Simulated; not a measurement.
# The substitutional impurity Br_F in YF3 (Pnma) at charge +1, part 2 of 2

Aim: the structure, spin and electronic states of Br_F in YF3 (Pnma) with charge +1. The model is a cell of 64 host atoms with 1 F taken out and 1 Br put in.

Plane-wave PAW DFT, LDA and PBEsol; relaxation and single points of a defect supercell at fixed charge in a uniform background.

So far: The structure; Relaxing the atoms, LDA.

## 2. Relaxing the atoms, LDA (continued)

Level of this step: plane-wave PAW DFT, LDA; relaxation of all atoms of a defect supercell at fixed charge in a uniform background.

The steps of the relaxation:

```csv
step,energy less that of the first step (eV),largest force component (eV/Å)
1,0.0000,8.4035
2,-4.0247,2.7214
3,-5.4089,0.5590
4,-5.4849,0.1817
5,-5.5040,0.0787
6,-5.5095,0.0457
7,-5.5112,0.0092
```

The atoms that moved most (Å, from the sites as typed, ahead of the random displacement):

```
atom      dx      dy      dz  length
 Y40  -0.011   0.258  -0.399   0.475
 Y37  -0.111  -0.354   0.204   0.423
Br58   0.379  -0.145   0.036   0.407
 F12  -0.009   0.224   0.035   0.227
 F10   0.096  -0.044   0.184   0.212
 F56   0.033  -0.181   0.079   0.200
 F63  -0.136  -0.103  -0.015   0.171
 F18   0.077  -0.022  -0.144   0.165
```

The largest force component ends at 0.0092 eV/Å, within the tolerance of 0.02 eV/Å. The energy fell by 5.51 eV, counted from the randomly displaced start.

Neighbours of Br58 at the end:

| atom | distance (Å) |
| --- | --- |
| F60 | 2.402 |
| F28 | 2.472 |
| F50 | 2.559 |
| Y37 | 2.603 |
| Y40 | 2.608 |
| F56 | 2.701 |
| F42 | 2.735 |
| F47 | 2.746 |
| F22 | 2.768 |
| Y36 | 2.786 |
| F51 | 2.787 |

## 3. Levels and charges at this geometry

This run also reports how far each state near the gap is spread, and the spin density at the nuclei.

The input, qp1_M1.point/input.yaml:

```yaml
crystal:
  checkpoint: "../qp1_M1.relax.run"
  host: checkpoint
total_charge: 1
basis:
  ecutwfc: 420
  xc_grid: 2
hamiltonian:
  xc: lda
kpoints:
  mp_grid: { grid: [1, 1, 1], shift: [0.25, 0.25, 0.25] }
magnetization:
  spin_polarized: true
  initial_magnetization: 1
  spin_locking: { lock_magnetization: hard }
scf:
  occupations: { method: fixed }
  max_iter: 60
output:
  forces: true
  eigenvalues: true
  charged_corrections:
    epsilon: [2.84, 2.78, 2.71]
    static_epsilon: [9.26, 9.05, 12.51]
    defect_position: [0.614242, 0.448697, 0.690678]
  eigenstates: { localisation: true }
  populations: true
  efg: {}
checkpoint:
  write: "../qp1_M1.point.run"
  compress: false
  write_wavefunctions: false
  write_every: 100000
```

The run is started by

```sh
$ dft run input.yaml --threads 4 --pin off --max-ram 6594MiB --backend cpu --events-out ev --progress --plain --runs-dir out
```

Numbers of over 12 decimals in the logs are rounded to 6 here.

What it wrote:

```text
[...]
crystal.checkpoint: the structure is that of <dir>, a `relax` run, at its step 7: its result, under lda at a charge of 1 e; 64 atoms read, 1 with a starting moment; this run starts in the magnetic order that was found there; [...]
Y: output.efg is read without spin–orbit coupling, which moves field gradients at and beside such atoms by some per cent and up to a factor of two; PAW files take it under magnetization.noncollinear and magnetization.spin_orbit
[...]
Crystal: 64 atoms, lattice volume = 725.146 Å³
Basis set: ecut = 420 eV, 14155 PW (Γ), exchange–correlation on 128×128×120 points (8 copies of the dense FFT grid, shifted against one another)
Bands: 320, of which v1, the nominal top of the filled ones, is band 256 counted from 1 (255 counted from 0)
Symmetry: 1 space group operations
[...]
k-points: 1
[...]
Starting moments: Σ|m| = 1 μB on 1 of 64 sites
[...]
SCF iter   1: F=—  HF=-100097.371645 eV  |F-HF|=—  |Δ(HF+E_count)|=         —  Δρ=5.40e-2 (↑5.22e-2 ↓5.40e-2)  dr2=8.00e1  dr2_m=1.58e-1  M=1.000 μB ∫|m|=1.046 μB  β_m=0.30  ethr=3.10e-3  ⟨swp⟩=5.0  Hψ=1966  notcnv=0  defer=124
[...]
SCF iter  13: F=-100071.124513 eV  HF=-100071.124513 eV  |F-HF|=2.05e-9  |Δ(HF+E_count)|=   1.48e-8  Δρ=5.81e-7 (↑5.17e-7 ↓5.81e-7)  dr2=7.73e-9  dr2_m=7.54e-11  M=1.000 μB ∫|m|=1.073 μB  ethr=1.49e-11  ⟨swp⟩=3.0  Hψ=1446  notcnv=0
SCF 1 converged in 13 iterations: F = -100071.124513 eV  dr2 = 7.73e-9
[...]
SCF converged after 13 iterations
[...]
Magnetization: 1.0000 μB (256.0000 up, 255.0000 down)
Absolute magnetization: 1.0619 μB (∫|ρ↑−ρ↓|, with the PAW one-centre terms)
[...]
Per-site moments (μB) at R_I (Å): [(0.000125246, 0.913121), (-7.576145455129978e-5, 0.931117), (1.12757299266187e-5, 0.918847), [... 61 left out ...]
Free energy (F): -100071.124513 eV
[...]
Internal energy: -100071.124513 eV  (E = F + TS)
E sigma→0 (E₀):  -100071.124513 eV
Fermi energy:    7.240433 (↑ 7.240433, ↓ 7.165869) eV
[...]
--- Forces (eV/Å), atoms counted from 1 ---
  atom   1  Y      0.00502492    -0.00226331     0.00346054
  atom   2  Y      0.00342416    -0.00498332     0.00222944
  [... 19 atoms left out ...]
  atom  22  F     -0.00309812     0.00052761    -0.00237572
  [... 5 atoms left out ...]
  atom  28  F     -0.00187244     0.00032269     0.00066225
  [... 7 atoms left out ...]
  atom  36  Y      0.00052677     0.00314554    -0.00169669
  atom  37  Y      0.00523799    -0.00257507    -0.00920066
  [... 2 atoms left out ...]
  atom  40  Y     -0.00179097     0.00137505     0.00293193
  [... 1 atom left out ...]
  atom  42  F     -0.00119036     0.00326163     0.00148563
  [... 4 atoms left out ...]
  atom  47  F     -0.00188607     0.00419853    -0.00375318
  [... 3 atoms left out ...]
  atom  51  F     -0.00408586    -0.00394621     0.00003602
  [... 6 atoms left out ...]
  atom  58  Br    -0.00451480    -0.00257028    -0.00628731
  [... 1 atom left out ...]
  atom  60  F      0.00529793    -0.00319843     0.00853803
  [... 4 atoms left out ...]
  max |Σ_I F_I| component: 7.91e-6 eV/Å
--- PAW observables at the nuclei: V_zz in 10²¹ V/m², potentials from the cell's mean, atoms counted from 1 ---
  [... 42 lines on atoms farther from the defect left out ...]
  atom  22  F  V_zz =    -4.620320   η = 0.5393   by run symmetry: allowed
            electrostatic potential = -740.674252 V   contact ρ = 3084.708192 e/Å³   contact ρ_s (e/Å³): all electrons +0.096057, valence +0.168447
  [... 10 lines on atoms farther from the defect left out ...]
  atom  28  F  V_zz =    +3.511686   η = 0.5691   by run symmetry: allowed
[...]
atom  36  Y  V_zz =    +7.864848   η = 0.5972   by run symmetry: allowed
[...]
atom  37  Y  V_zz =    +4.796335   η = 0.4734   by run symmetry: allowed
[...]
atom  40  Y  V_zz =   +10.486249   η = 0.2489   by run symmetry: allowed
[...]
atom  42  F  V_zz =    -4.666037   η = 0.2694   by run symmetry: allowed
[...]
atom  47  F  V_zz =    -5.068968   η = 0.7354   by run symmetry: allowed
[...]
atom  51  F  V_zz =    -4.118790   η = 0.8015   by run symmetry: allowed
[...]
atom  58  Br V_zz =   +66.982868   η = 0.1445   by run symmetry: allowed
[...]
atom  60  F  V_zz =    -4.284582   η = 0.4681   by run symmetry: allowed
[...]
F Makov-Payne    = n/a  (the rows are of the electrons' constant alone; dft place-levels tells what screens the charge)
[...]
--- Band table (eV) ---
[...]
--- Löwdin populations: 64 sites ---
  site symbol       q [e]    m [muB]
     0      Y      9.6768     0.0003
     1      Y      9.6584    -0.0004
  [... 19 atoms left out ...]
    21      F      7.4153     0.0342
  [... 5 atoms left out ...]
    27      F      7.3909     0.0790
  [... 7 atoms left out ...]
    35      Y      9.7475    -0.0009
    36      Y      9.8363    -0.0048
  [... 2 atoms left out ...]
    39      Y      9.8076    -0.0001
  [... 1 atom left out ...]
    41      F      7.4269     0.0037
  [... 4 atoms left out ...]
    46      F      7.4289     0.0022
  [... 3 atoms left out ...]
    50      F      7.4336     0.0376
  [... 6 atoms left out ...]
    57     Br      6.4850     0.6280
  [... 1 atom left out ...]
    59      F      7.3913     0.1126
  [... 4 atoms left out ...]
  spilling = 0.002777 (of n_electrons = 511.000000)
```

It took 52 s on 4 threads of Arm Neoverse V1, shared host; peak memory 2.4 GiB; 3.4 min of CPU time.

Reading the cycles: dr2 is the Hartree energy of the density residual (eV), the measure of convergence; HF is the Harris–Foulkes estimate of the energy, which meets the free energy F at convergence.

States next to the filling edge at the first k-point, on the run's own zero (eigenstates.tsv). The participation number counts the atoms that a state is spread over, of 64; bands count from 0.

| spin | band | energy (eV) | occupation | participation | largest share on | share |
| --- | --- | --- | --- | --- | --- | --- |
| down | 249 | 6.004 | 1.00 | 29.5 | F31 | 0.07 |
| down | 250 | 6.028 | 1.00 | 22.4 | F23 | 0.11 |
| down | 251 | 6.057 | 1.00 | 21.5 | F27 | 0.10 |
| down | 252 | 6.105 | 1.00 | 13.3 | F57 | 0.14 |
| down | 253 | 6.734 | 1.00 | 5.0 | Br58 | 0.41 |
| down | 254 | 7.166 | 1.00 | 3.5 | Br58 | 0.50 |
| down | 255 | 7.882 | 0.00 | 3.0 | Br58 | 0.55 |
| down | 256 | 13.821 | 0.00 | 4.1 | Y40 | 0.48 |
| down | 257 | 13.916 | 0.00 | 8.1 | Y37 | 0.26 |
| down | 258 | 14.190 | 0.00 | 9.0 | Y36 | 0.31 |
| down | 259 | 14.287 | 0.00 | 12.1 | Y40 | 0.20 |
| up | 250 | 6.020 | 1.00 | 21.7 | F14 | 0.11 |
| up | 251 | 6.049 | 1.00 | 19.4 | F27 | 0.12 |
| up | 252 | 6.099 | 1.00 | 12.7 | F57 | 0.16 |
| up | 253 | 6.564 | 1.00 | 5.5 | Br58 | 0.39 |
| up | 254 | 6.990 | 1.00 | 3.7 | Br58 | 0.48 |
| up | 255 | 7.240 | 1.00 | 3.5 | Br58 | 0.50 |
| up | 256 | 13.805 | 0.00 | 4.1 | Y40 | 0.48 |
| up | 257 | 13.884 | 0.00 | 7.9 | Y37 | 0.26 |
| up | 258 | 14.173 | 0.00 | 8.6 | Y36 | 0.32 |
| up | 259 | 14.271 | 0.00 | 12.3 | Y40 | 0.19 |
| up | 260 | 14.320 | 0.00 | 23.2 | Y37 | 0.11 |

Under LDA at one point at (¼, ¼, ¼), the highest filled state is spin up, spread over 3 of 64 atoms, and the lowest empty one, 0.64 eV above it, is spin down, spread over 3 of 64 atoms.

Löwdin populations of the atoms near the centre, and their excess over far atoms of the same element, which can also hold differences between inequivalent host sites (the log counts sites from 0):

| atom | distance from the centre (Å) | electrons | excess |
| --- | --- | --- | --- |
| Br58 | 0.41 | 6.485 | - |
| Y36 | 2.40 | 9.747 | 0.066 |
| F47 | 2.48 | 7.429 | 0.026 |
| F22 | 2.51 | 7.415 | 0.012 |
| F42 | 2.56 | 7.427 | 0.024 |
| F60 | 2.61 | 7.391 | -0.011 |
| F28 | 2.61 | 7.391 | -0.012 |
| Y40 | 2.65 | 9.808 | 0.126 |

The largest moments in the atoms' spheres: Br58 0.43, F60 0.11, F28 0.08, F50 0.07, F51 0.04, F22 0.03 μB.

Isotropic hyperfine couplings from the contact spin densities (Fermi contact term with core polarisation, no dipolar part), the largest:

```csv
atom,isotope,distance from the centre (Å),contact spin density (e/Å³),A (MHz)
F60,19F,2.61,0.352,219.5
F28,19F,2.61,0.216,134.5
F50,19F,2.79,0.199,123.9
Br58,79Br,0.41,0.379,63.2
F22,19F,2.51,0.0961,59.9
F51,19F,2.69,0.0907,56.5
F54,19F,2.79,0.0435,27.1
F24,19F,5.04,0.0178,11.1
F56,19F,3.05,-0.00991,-6.2
F47,19F,2.48,-0.00749,-4.7
```

## 4. Levels and charges at this geometry, PBEsol

PBEsol on the same structure is run to see how far the result rests on the functional, though not on the errors that semilocal functionals share. This run also reports how far each state near the gap is spread, and the spin density at the nuclei.

qp1_M1.pbesol/input.yaml, as its differences from qp1_M1.point/input.yaml of step 3:

```diff
@@ -8,3 +8,3 @@
 hamiltonian:
-  xc: lda
+  xc: pbesol
 kpoints:
@@ -16,3 +16,3 @@
 scf:
-  occupations: { method: fixed }
+  occupations: { method: fermi_dirac, width: 0.01 }
   max_iter: 60
@@ -28,4 +28,9 @@
   efg: {}
+  band_densities: [{ bands: [v1, v1] }, { bands: [c1, c1] }]
+  write_density: true
+  write_potential: true
+  volumetric_format: npy
 checkpoint:
-  write: "../qp1_M1.point.run"
+  read: "../qp1_M1.relax.run"
+  write: "../qp1_M1.pbesol.run"
   compress: false
```

What it wrote:

```text
[...]
Warning: checkpoint.read: hamiltonian.xc differs: saved lda, current pbesol; the SCF iterates under this deck's functional from the saved state
[...]
Crystal: 64 atoms, lattice volume = 725.146 Å³
Basis set: ecut = 420 eV, 14155 PW (Γ), exchange–correlation on 128×128×120 points (8 copies of the dense FFT grid, shifted against one another)
Bands: 320, of which v1, the nominal top of the filled ones, is band 256 counted from 1 (255 counted from 0)
Symmetry: 1 space group operations
[...]
k-points: 1
[...]
Starting moments: Σ|m| = 1 μB on 64 of 64 sites; this step starts from the density that it was given
[...]
iter 1 solved again at ethr=3.42e-5 eV; its pass at ethr=3.10e-3 eV (dr2=1.75e-1 eV) is discarded
[...]
--- Löwdin populations: 64 sites ---
  site symbol       q [e]    m [muB]
     0      Y      9.6552     0.0003
     1      Y      9.6369    -0.0005
[...]
21      F      7.4232     0.0338
[...]
27      F      7.3983     0.0784
[...]
35      Y      9.7275    -0.0017
    36      Y      9.8176    -0.0059
[...]
39      Y      9.7888    -0.0010
  [... 1 atom left out ...]
    41      F      7.4345     0.0036
  [... 4 atoms left out ...]
    46      F      7.4364     0.0022
  [... 3 atoms left out ...]
    50      F      7.4421     0.0370
  [... 6 atoms left out ...]
    57     Br      6.4851     0.6347
  [... 1 atom left out ...]
    59      F      7.3985     0.1126
  [... 4 atoms left out ...]
  spilling = 0.002702 (of n_electrons = 511.000000)
--- Band densities, each state counted as filled ---
  window                                       electrons  max residual (eV)  cut levels
  bands: [v1, v1]                    1.000000 + 1.000000             5.4e-5           0
  bands: [c1, c1]                    1.000000 + 1.000000             3.5e-5           0
[key lines of the parts left out:]
SCF converged after 9 iterations
Magnetization: 1.0000 μB (256.0000 up, 255.0000 down)
Free energy (F): -101214.202235 eV
Fermi energy:    7.826423 (↑ 10.777984, ↓ 7.816095) eV
```

Run time: 52 s. Hardware: 4 threads; peak memory 2.5 GiB.

Under PBEsol at one point at (¼, ¼, ¼) the largest force component on this structure is 0.06 eV/Å.

Under PBEsol at one point at (¼, ¼, ¼), the highest filled state is spin up, spread over 4 of 64 atoms, and the lowest empty one, 0.80 eV above it, is spin down, spread over 3 of 64 atoms.

The largest moments in the atoms' spheres: Br58 0.44, F60 0.11, F28 0.08, F50 0.07, F51 0.04, F22 0.03 μB.

Contact couplings A = (2/3) μ0 ge μB gN μN ρs / (2S h), for each element's most abundant magnetic isotope:

```
atom  isotope  distance from the centre (Å)  contact spin density (e/Å³)  A (MHz)
 F60      19F                          2.61                        0.366    228.1
 F28      19F                          2.61                        0.227    141.6
 F50      19F                          2.79                        0.207    129.0
 F22      19F                          2.51                        0.103     64.2
 F51      19F                          2.69                       0.0965     60.1
```

Spin density in the ab plane at fractional z = 0.692, through the centre, with atoms of Y and F and Br within 0.45 Å of it.

Ten even steps from '_' (-0.022 e/Å³) to '@' (0.067 e/Å³), each cell a mean:
```
::::::::::::::::::::::::::::::::::::::::::::::::::::
::::::::::::::::::::::::::::::::::::::::::::::::::::
::::::::::::::::::::::::::::::::::::::::::::::::::::
::::::::::::::::::::::::::::::::::::::::::::::::::::
::::::::::::::::::::::::::::::::::::::::::::::::::::
::::::::::::::::::::::::::::::::::::::::::::::::::::
::::::::::::::::::::::::::::::::::::::::::::::::::::
::::::::::::::::::::::::::::::::::::::::::::::::::::
::::::::::::::::::::::::::::::::::::::::----::::::::
::::::::::::::::::::::::::::::::::::::::::--::::::::
::::::::::::::::::::::::::::::::::::::::::::::::::::
::::::::::::::::::::::::::--==--::..::::::::::::::::
::::::::::::::::::::::::::==####::..----::::::::::::
::::::::::::::::::::::::--++@@@@__..**++::::::::::::
::::::::::::::::::::::::::==##**__--%%++::::::::::::
::::::::::::::::::::::::::------..==**==::::::::::::
::::::::::::::::::::::::::::::::::------::::::::::::
::::::::::::::::::::::::::::::::::::::::::::::::::::
::::::::::::::::::::::::::::::::::::::::::::::::::::
::::::::::::::::::::::::::::::::::::::::::::::::::::
::::::::::::::::::::::::::::::::::::::::::::::::::::
::::::::::::::::::::::::::::::::::::::::::::::::::::
::::::::::::::::::::::::::::::::::::::::::::::::::::
::::::::::::::::::::::::::::::::::::::::::::::::::::
```
Columns run along a (9.2 Å), rows up along b (9.2 Å). Atoms in or near the plane, at fractional coordinates: Y at (0.05, 0.19), Y at (0.56, 0.70), F at (0.29, 0.13), F at (0.80, 0.64), F at (0.12, 0.64), F at (0.60, 0.12), F at (0.11, 0.95), Br at (0.63, 0.41).

From the caveats of place-levels on the LDA run of this state at one point at (¼, ¼, ¼), each cut to its opening words:

- charge +1 (1 μB): how wide its charge is, is not read beside other atoms or cores, and a band state would take no correction
- charge +1 (1 μB): it set out from the moments of a save, which an earlier run chose

## 5. Outcome

- charge: +1
- total moment: 1.00 μB, locked in the input
- energy gained in the first finished relaxation of this state as set up: 5.51 eV, from the randomly displaced start
- largest displacement from the ideal sites (LDA): 0.48 Å
- neighbours of Br58 (LDA): F 2.40, F 2.47, F 2.56, Y 2.60, Y 2.61, F 2.70, F 2.74, F 2.75 Å
- correction by place-levels, image charge and alignment (LDA): 0.46 eV
- move of Br58 off its site: 0.41 Å
- highest filled state at the first k-point (LDA, one point at (¼, ¼, ¼)): spin up, spread over 3 of 64 atoms
- lowest empty state at the first k-point (LDA, one point at (¼, ¼, ¼)): 0.64 eV above it, spin down, spread over 3 of 64 atoms
- largest moment in an atom's sphere (LDA, one point at (¼, ¼, ¼)): 0.43 μB on Br58
- largest contact hyperfine coupling (LDA, one point at (¼, ¼, ¼)): 220 MHz (19F, F60)
- highest filled state at the first k-point (PBEsol, one point at (¼, ¼, ¼)): spin up, spread over 4 of 64 atoms
- lowest empty state at the first k-point (PBEsol, one point at (¼, ¼, ¼)): 0.80 eV above it, spin down, spread over 3 of 64 atoms
- largest moment in an atom's sphere (PBEsol, one point at (¼, ¼, ¼)): 0.44 μB on Br58
- largest contact hyperfine coupling (PBEsol, one point at (¼, ¼, ¼)): 228 MHz (19F, F60)

What this shows: At charge +1 the cell relaxes by 5.51 eV from its start (a figure that depends in part on that start) in its first finished relaxation; after the last one (LDA) atoms stand up to 0.48 Å from the ideal sites; at the first k-point (LDA, one point at (¼, ¼, ¼)) the highest filled state is spread over 3 of 64 atoms and the lowest empty one lies 0.64 eV above it. place-levels (LDA) holds charge +1 at 1 μB, and puts (+1/0) at 1.46 eV above the valence top, with a gap of 8.08 eV. The energy fell by 5.511 eV from the randomly displaced start; against the sites as typed, Y40 ends farthest off, by 0.48 Å. Limits (LDA results): one k-point off the zone centre stands for the whole zone; the images are only 8.5 Å apart; LDA makes the gap too small and tends to spread out bound carriers.

[Logs are printed without paths, hosts, clocks, repeated set-up lines and the standing remarks that a program may print on its own settings, such as how far it seeks lower states.]

[Hosts, paths, dates, database ids (printed as entryN), source tags and the programs' standing remarks are cut or masked in the printed files.]

[A defect's name tells the site on which it was built; relaxed atoms can leave that site.]

[For some hosts the program warned that the k-mesh of the response run may be too coarse for force constants and the static dielectric constant; such warnings are not shown here.]
